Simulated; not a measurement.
## The substitutional impurity Al_Si in SiC (P6_3mc) at charge +1

Aim: the structure, spin and electronic states of Al_Si in SiC (P6_3mc) with charge +1. The model is a cell of 108 host atoms with 1 Si taken out and 1 Al put in.

Calculated with an electronic-structure code; plane-wave PAW DFT, r2SCAN and HSE06; relaxation and single points of a defect supercell at fixed charge in a uniform background.

Report form: the programs' logs are mostly left out.

In doubt: a hybrid run on one k-point (steps 3, 4), which bears on gaps, levels and energies.

## 1. The starting structure

The cell holds 108 atoms: 53 Si, 54 C and 1 Al. Its edges and angles: a = 9.236 Å, b = 9.236 Å, c = 15.108 Å, α = 90.0°, β = 90.0°, γ = 120.0°. It derives from SiC (space group P6_3mc). Nearest the centre at fractional (0.667, 0.667, 0.500): Al101 at 0.00 Å, C71 at 1.89 Å, C107 at 1.89 Å, C59 at 1.89 Å, C104 at 1.89 Å, Si77 at 3.08 Å, Si53 at 3.08 Å, Si5 at 3.08 Å. The cell carries charge +1.

Screening for the image-charge correction: ε∞ = (7.09, 7.09, 7.35), ε0 = (10.43, 10.43, 10.95), computed on the host (DFPT, PBEsol, on the r2SCAN cell), and a cell off the functional's own equilibrium shifts the ionic part.

The cell's shortest repeat is 9.2 Å.

The total moment is held at 2 μB.

## 2. Geometry, r2SCAN

Random displacements of about 0.05 Å break the site symmetry at the start, so that the relaxation can reach a distorted minimum if there is one. Forces are taken at one point at (¼, ¼, ¼). The cell holds 1 electron fewer than the neutral one, with a uniform background that keeps it neutral on the whole. The moment is locked at 2 μB to get this spin state; other moments, where tried, are runs of their own.

qp1_M2.relax/input.yaml reads:

```yaml
crystal:
  lattice:
    - [3.07866498, 0.0, 0.0]
    - [-1.53933249, 2.66620208, 0.0]
    - [0.0, 0.0, 15.1078644]
  atoms:
    - { symbol: Si, position: [0.333333, 0.666667, 0.832985] }
    - { symbol: Si, position: [0.666667, 0.333333, 0.332985] }
    - { symbol: Si, position: [0.666667, 0.333333, 0.666501] }
    - { symbol: Si, position: [0.333333, 0.666667, 0.166501] }
    - { symbol: Si, position: [0.0, 0.0, 0.499722] }
    - { symbol: Si, position: [0.0, 0.0, 0.999722] }
    - { symbol: C, position: [0.0, 0.0, 0.874367] }
    - { symbol: C, position: [0.0, 0.0, 0.374367] }
    - { symbol: C, position: [0.333333, 0.666667, 0.707997] }
    - { symbol: C, position: [0.666667, 0.333333, 0.207997] }
    - { symbol: C, position: [0.666667, 0.333333, 0.541528] }
    - { symbol: C, position: [0.333333, 0.666667, 0.041528] }
  supercell: [3, 3, 1]
  defects: [{ substitution: { at: 100, symbol: Al } }]
total_charge: 1
basis:
  ecutwfc: 500
  xc_grid: 2
hamiltonian:
  xc: r2scan
  pseudopotentials: { kind: paw, paw: { folder: soft_1 } }
kpoints:
  mp_grid: { grid: [1, 1, 1], shift: [0.25, 0.25, 0.25] }
magnetization:
  spin_polarized: true
  initial_magnetization: 2
  spin_locking: { lock_magnetization: hard }
scf:
  occupations: { method: fixed }
  max_iter: 60
output:
  forces: true
  charged_corrections:
    epsilon: [7.09, 7.09, 7.35]
    static_epsilon: [10.43, 10.43, 10.95]
    defect_position: [0.666667, 0.666667, 0.499722]
relax:
  f_tol: 0.02
  max_steps: 60
  random_displacement: { amplitude: 0.05, seed: 4910 }
checkpoint:
  write: "../qp1_M2.relax.run"
  compress: false
  write_wavefunctions: true
  write_every: 100000
```

Run with:

```
$ dft run input.yaml --threads 8 --pin off --max-ram 18841MiB --backend cpu --events-out ev --progress --plain --runs-dir out
```

Elapsed: 4.1 min, on 8 threads of Arm Neoverse V2, shared host; peak memory 5.4 GiB; 32 min of CPU time.

Relaxation path:

| step | energy less that of the first step (eV) | largest force component (eV/Å) |
| --- | --- | --- |
| 1 | 0.0000 | 3.0965 |
| 2 | -2.9114 | 1.3673 |
| 3 | -3.5817 | 1.5467 |
| 4 | -3.8981 | 0.2498 |
| 5 | -3.8907 | 0.3134 |
| 6 | -3.9068 | 0.0273 |
| 7 | -3.9071 | 0.0097 |

Relaxation step 5 was tried and not accepted.

The atoms that moved most (Å, from the sites as typed, ahead of the random displacement, the mean shift of all atoms taken out):

| atom | dx | dy | dz | length |
| --- | --- | --- | --- | --- |
| C71 | -0.096 | 0.051 | 0.035 | 0.114 |
| C104 | -0.017 | 0.004 | -0.094 | 0.095 |
| C59 | -0.016 | -0.082 | 0.028 | 0.088 |
| C107 | 0.051 | 0.047 | 0.030 | 0.076 |
| Si50 | -0.019 | 0.005 | -0.012 | 0.023 |
| C33 | 0.010 | 0.004 | 0.018 | 0.021 |
| Si62 | -0.019 | 0.007 | -0.005 | 0.021 |
| C43 | 0.016 | -0.005 | 0.010 | 0.020 |

The largest force component ends at 0.0097 eV/Å, within the tolerance of 0.02 eV/Å. The energy fell by 3.91 eV, counted from the randomly displaced start.

Neighbours of Al101 at the end:

| atom | distance (Å) |
| --- | --- |
| C107 | 1.957 |
| C59 | 1.979 |
| C104 | 1.980 |
| C71 | 2.006 |
| Si29 | 3.057 |
| Si89 | 3.066 |
| Si5 | 3.071 |
| Si98 | 3.076 |
| Si50 | 3.085 |
| Si77 | 3.088 |
| Si53 | 3.092 |
| Si62 | 3.094 |
| Si99 | 3.094 |
| Si51 | 3.096 |
| Si65 | 3.099 |
| Si63 | 3.100 |

## 3. Relaxation, HSE06

A change of functional changes the forces, most of all where a carrier localises, so the structure is relaxed again under HSE06.

qp1_M2.hrelax/input.yaml reads:

```yaml
crystal:
  checkpoint: "../qp1_M2.relax.run"
  host: checkpoint
total_charge: 1
basis:
  ecutwfc: 420
  xc_grid: 2
hamiltonian:
  xc: hse06
  pseudopotentials: { kind: paw, paw: { folder: soft_1 } }
kpoints:
  mp_grid: { grid: [1, 1, 1], shift: [0.25, 0.25, 0.25] }
magnetization:
  spin_polarized: true
  initial_magnetization: 2
  spin_locking: { lock_magnetization: hard }
scf:
  occupations: { method: fixed }
  max_iter: 60
output:
  forces: true
  charged_corrections:
    epsilon: [7.09, 7.09, 7.35]
    static_epsilon: [10.43, 10.43, 10.95]
    defect_position: [0.666667, 0.666667, 0.499722]
relax:
  f_tol: 0.03
  max_steps: 40
  escape_saddle: false
checkpoint:
  write: "../qp1_M2.hrelax.run"
  compress: false
  write_wavefunctions: true
  write_every: 100000
```

Run time: 34 min. Hardware: 8 threads; peak memory 6.3 GiB.

Relaxation path:

| step | energy less that of the first step (eV) | largest force component (eV/Å) |
| --- | --- | --- |
| 1 | 0.0000 | 0.2283 |
| 2 | -0.0111 | 0.1501 |
| 3 | -0.0161 | 0.0297 |
| 4 | -0.0161 | 0.0301 |
| 5 | -0.0163 | 0.0066 |

The atoms that moved most (Å):

| atom | dx | dy | dz | length |
| --- | --- | --- | --- | --- |
| C71 | -0.015 | 0.009 | 0.007 | 0.019 |
| Si63 | 0.000 | 0.000 | 0.016 | 0.016 |
| Si77 | 0.007 | 0.010 | -0.007 | 0.015 |
| Si65 | -0.006 | -0.010 | -0.006 | 0.013 |
| Al101 | 0.013 | -0.002 | -0.002 | 0.013 |
| C104 | 0.001 | -0.002 | -0.012 | 0.013 |
| Si50 | 0.002 | -0.010 | -0.002 | 0.010 |
| Si98 | 0.009 | 0.003 | 0.000 | 0.010 |

The largest force component ends at 0.0066 eV/Å, within the tolerance of 0.03 eV/Å. The energy fell by 0.02 eV.

Neighbours of Al101 at the end:

| atom | distance (Å) |
| --- | --- |
| C107 | 1.953 |
| C59 | 1.983 |
| C104 | 1.990 |
| C71 | 2.037 |
| Si29 | 3.048 |
| Si89 | 3.061 |
| Si5 | 3.072 |
| Si98 | 3.074 |
| Si50 | 3.090 |
| Si99 | 3.095 |
| Si77 | 3.101 |
| Si51 | 3.102 |
| Si62 | 3.103 |
| Si53 | 3.103 |
| Si65 | 3.118 |
| Si63 | 3.121 |

## 4. Single point on the relaxed structure

This run also reports how far each state near the gap is spread, and the spin density at the nuclei.

qp1_M2.hybq/input.yaml reads:

```yaml
crystal:
  checkpoint: "../qp1_M2.hrelax.run"
  host: checkpoint
total_charge: 1
basis:
  ecutwfc: 420
  xc_grid: 2
hamiltonian:
  xc: hse06
  pseudopotentials: { kind: paw, paw: { folder: soft_1 } }
kpoints:
  mp_grid: { grid: [1, 1, 1], shift: [0.25, 0.25, 0.25] }
magnetization:
  spin_polarized: true
  initial_magnetization: 2
  spin_locking: { lock_magnetization: hard }
scf:
  occupations: { method: fixed }
  max_iter: 60
output:
  forces: true
  charged_corrections:
    epsilon: [7.09, 7.09, 7.35]
    static_epsilon: [10.43, 10.43, 10.95]
    defect_position: [0.666667, 0.666667, 0.499722]
  eigenvalues: true
  eigenstates: { localisation: true }
  populations: true
  efg: {}
  write_density: true
  write_potential: true
  volumetric_format: npy
checkpoint:
  read: "../qp1_M2.hrelax.run"
  write: "../qp1_M2.hybq.run"
  compress: false
  write_wavefunctions: false
  write_every: 100000
```

Wall time 6.1 min (8 threads); peak memory 5.7 GiB.

From eigenstates.tsv, first k-point; energies on the run's zero. The participation number counts the atoms that a state is spread over, of 108; bands count from 0.

| spin | band | energy (eV) | occupation | participation | largest share on | share |
| --- | --- | --- | --- | --- | --- | --- |
| down | 208 | 8.051 | 1.00 | 72.0 | C104 | 0.03 |
| down | 209 | 8.137 | 1.00 | 69.7 | C59 | 0.05 |
| down | 210 | 8.201 | 1.00 | 64.4 | C8 | 0.04 |
| down | 211 | 8.345 | 1.00 | 63.4 | C31 | 0.03 |
| down | 212 | 8.400 | 1.00 | 75.0 | C91 | 0.03 |
| down | 213 | 8.482 | 1.00 | 68.0 | C104 | 0.04 |
| down | 214 | 8.916 | 0.00 | 32.4 | C104 | 0.12 |
| down | 215 | 9.182 | 0.00 | 12.5 | C71 | 0.23 |
| down | 216 | 12.310 | 0.00 | 97.9 | Si64 | 0.02 |
| down | 217 | 12.324 | 0.00 | 101.1 | Si100 | 0.02 |
| down | 218 | 12.611 | 0.00 | 96.7 | Si63 | 0.02 |
| up | 210 | 8.087 | 1.00 | 71.3 | C107 | 0.04 |
| up | 211 | 8.182 | 1.00 | 69.7 | C71 | 0.03 |
| up | 212 | 8.334 | 1.00 | 73.7 | C43 | 0.03 |
| up | 213 | 8.365 | 1.00 | 68.6 | C104 | 0.04 |
| up | 214 | 8.408 | 1.00 | 79.8 | C71 | 0.02 |
| up | 215 | 8.569 | 1.00 | 81.7 | C104 | 0.02 |
| up | 216 | 12.296 | 0.00 | 99.1 | Si64 | 0.02 |
| up | 217 | 12.308 | 0.00 | 100.9 | Si100 | 0.02 |
| up | 218 | 12.599 | 0.00 | 96.4 | Si63 | 0.02 |
| up | 219 | 12.609 | 0.00 | 96.1 | Si87 | 0.02 |
| up | 220 | 12.864 | 0.00 | 105.5 | Si26 | 0.01 |

Under HSE06 at one point at (¼, ¼, ¼), the highest filled state is spin up, spread over 82 of 108 atoms, and the lowest empty one, 0.35 eV above it, is spin down, spread over 32 of 108 atoms.

Valence electrons by atom (Löwdin), nearest atoms first, with the excess over far atoms of the same element, which can also hold differences between inequivalent host sites (the log counts sites from 0):

| atom | distance from the centre (Å) | electrons | excess |
| --- | --- | --- | --- |
| Al101 | 0.02 | 2.101 | - |
| C107 | 1.96 | 4.998 | 0.053 |
| C59 | 1.98 | 4.958 | 0.012 |
| C104 | 2.00 | 4.957 | 0.012 |
| C71 | 2.02 | 4.891 | -0.054 |
| Si29 | 3.07 | 2.959 | -0.001 |
| Si89 | 3.07 | 2.961 | 0.001 |
| Si5 | 3.08 | 2.954 | -0.007 |

The largest moments in the atoms' spheres: C71 0.20, C104 0.12, C59 0.12, C47 0.09, C35 0.06, C107 0.06 μB.

Contact couplings A = (2/3) μ0 ge μB gN μN ρs / (2S h), for each element's most abundant magnetic isotope:

| atom | isotope | distance from the centre (Å) | contact spin density (e/Å³) | A (MHz) |
| --- | --- | --- | --- | --- |
| Al101 | 27Al | 0.02 | -0.413 | -35.6 |
| Si77 | 29Si | 3.09 | -0.212 | 13.9 |
| Si65 | 29Si | 3.10 | -0.195 | 12.8 |
| Si63 | 29Si | 3.10 | -0.187 | 12.3 |
| C71 | 13C | 2.02 | 0.131 | 10.9 |
| Si62 | 29Si | 3.10 | -0.161 | 10.6 |
| Si89 | 29Si | 3.07 | -0.153 | 10.1 |
| Si50 | 29Si | 3.10 | -0.135 | 8.9 |
| Si98 | 29Si | 3.09 | -0.134 | 8.8 |
| Si51 | 29Si | 3.09 | -0.131 | 8.7 |

Spin density in the ac plane at fractional y = 0.667, through the centre, with atoms of Si and C and Al within 0.45 Å of it.

Ten even steps from '_' (0.00 e/Å³) to '@' (0.13 e/Å³), each cell a mean:
```
____________________________________________________
__________________________________..________________
__________________..______________....______________
________________..________________....______________
____________________________________________________
____________________________________________________
____________________________________________________
____________________________________________________
____________________________________________________
____________________________________________________
__________________________::::::____________________
____________..____________::--::____________________
____________________________________________________
______________________________..--++==..____________
..______________..____________..++@@**..____________
________________....__________..++%%++..__________..
______________________________..::--::..____________
____________________________________________________
____________________________________________________
____________________________________________________
____________________________________________________
____________________________________________________
____________________________________________________
____________________________________________________
```
Columns run along a (9.2 Å), rows up along c (15.1 Å). Atoms in or near the plane, at fractional coordinates: Si at (0.00, 0.50), Si at (0.00, 0.00), C at (0.00, 0.87), C at (0.00, 0.37), Si at (0.33, 0.50), Si at (0.33, 0.00), C at (0.33, 0.87), C at (0.33, 0.37), Al at (0.67, 0.50), Si at (0.67, 0.00), C at (0.67, 0.87), C at (0.66, 0.37).

(Continued in part 2 of 2.)

[Logs are printed without paths, hosts, clocks, repeated set-up lines and the standing remarks that a program may print on its own settings, such as how far it seeks lower states.]

[Hosts, paths, dates, database ids (printed as entryN), source tags and the programs' standing remarks are cut or masked in the printed files.]

[A defect's name tells the site on which it was built; relaxed atoms can leave that site.]

[For some hosts the program warned that the k-mesh of the response run may be too coarse for force constants and the static dielectric constant; such warnings are not shown here.]
